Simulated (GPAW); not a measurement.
Two runs on SiO2 (Quartz).

```
Si O
1.0
     4.91580    0.00000    0.00000
    -2.45790    4.25721    0.00000
     0.00000    0.00000    5.40910
Si O
3 6
Direct
  0.53030 0.00000 0.33333
  0.00000 0.53030 0.66667
  0.46970 0.46970 0.00000
  0.14620 0.41420 0.88100
  0.58580 0.73200 0.21433
  0.26800 0.85380 0.54767
  0.41420 0.14620 0.11900
  0.73200 0.58580 0.78567
  0.85380 0.26800 0.45233
```

The cell and positions come from the Crystallography Open Database and are kept as given unless a step says otherwise.

The first (GPAW, G0W0 on PBE, PAW, 3×3×4 mesh, 119 bands, screening to 60 eV, Godby-Needs plasmon pole) moved the gap on the mesh from 6.03 eV to 8.71 eV.

Question: What gap does the second give (GPAW, G0W0 on PBE, PAW, 3×3×4 mesh, 119 bands, screening to 60 eV, full frequency, Hilbert transform)?

8.72 eV, that is +0.003 eV from the first. These two treatments agree here; that need not hold for other pole counts or grids.

These stock PAW sets were not made for GW.

In the G0W0 run levels were corrected at 2 k points alone, so a gap called «on the mesh» is the least over those, and an edge elsewhere would be missed.

Measured cost of this study's runs, whether or not they are used above (GPAW, PBE, SiO2, 9 atoms, cutoff 600 eV), all on 4 MPI ranks of Intel Xeon Platinum 8375C at 2.90GHz (Ice Lake), shared host:

| run | k-mesh | bands | screening cutoff | frequencies | wall time |
| --- | --- | --- | --- | --- | --- |
| SCF | 6×6×4 | – | – | – | 64 s |
| states at fixed density | 3×3×4 | 267 | – | – | 3.9 min |
| G0W0 | 3×3×4 | 119 | 60 eV | plasmon pole | 2.6 min |
| G0W0 | 3×3×4 | 119 | 60 eV | full frequency | 2.3 min |

Each time is that of one step. Some steps read the files of earlier runs, which need not all be listed here.

[Paths, hosts, dates, memory and timing lines, banners, echoed tables and standing remarks are left out of the program output.]

[Logs are printed without paths, hosts, clocks, repeated set-up lines and the standing remarks that a program may print on its own settings, such as how far it seeks lower states.]

[Runs of the session that timed out or met a known fault of the program may be left out.]

[Hosts, paths, dates, database ids (printed as entryN), source tags and the programs' standing remarks are cut or masked in the printed files.]
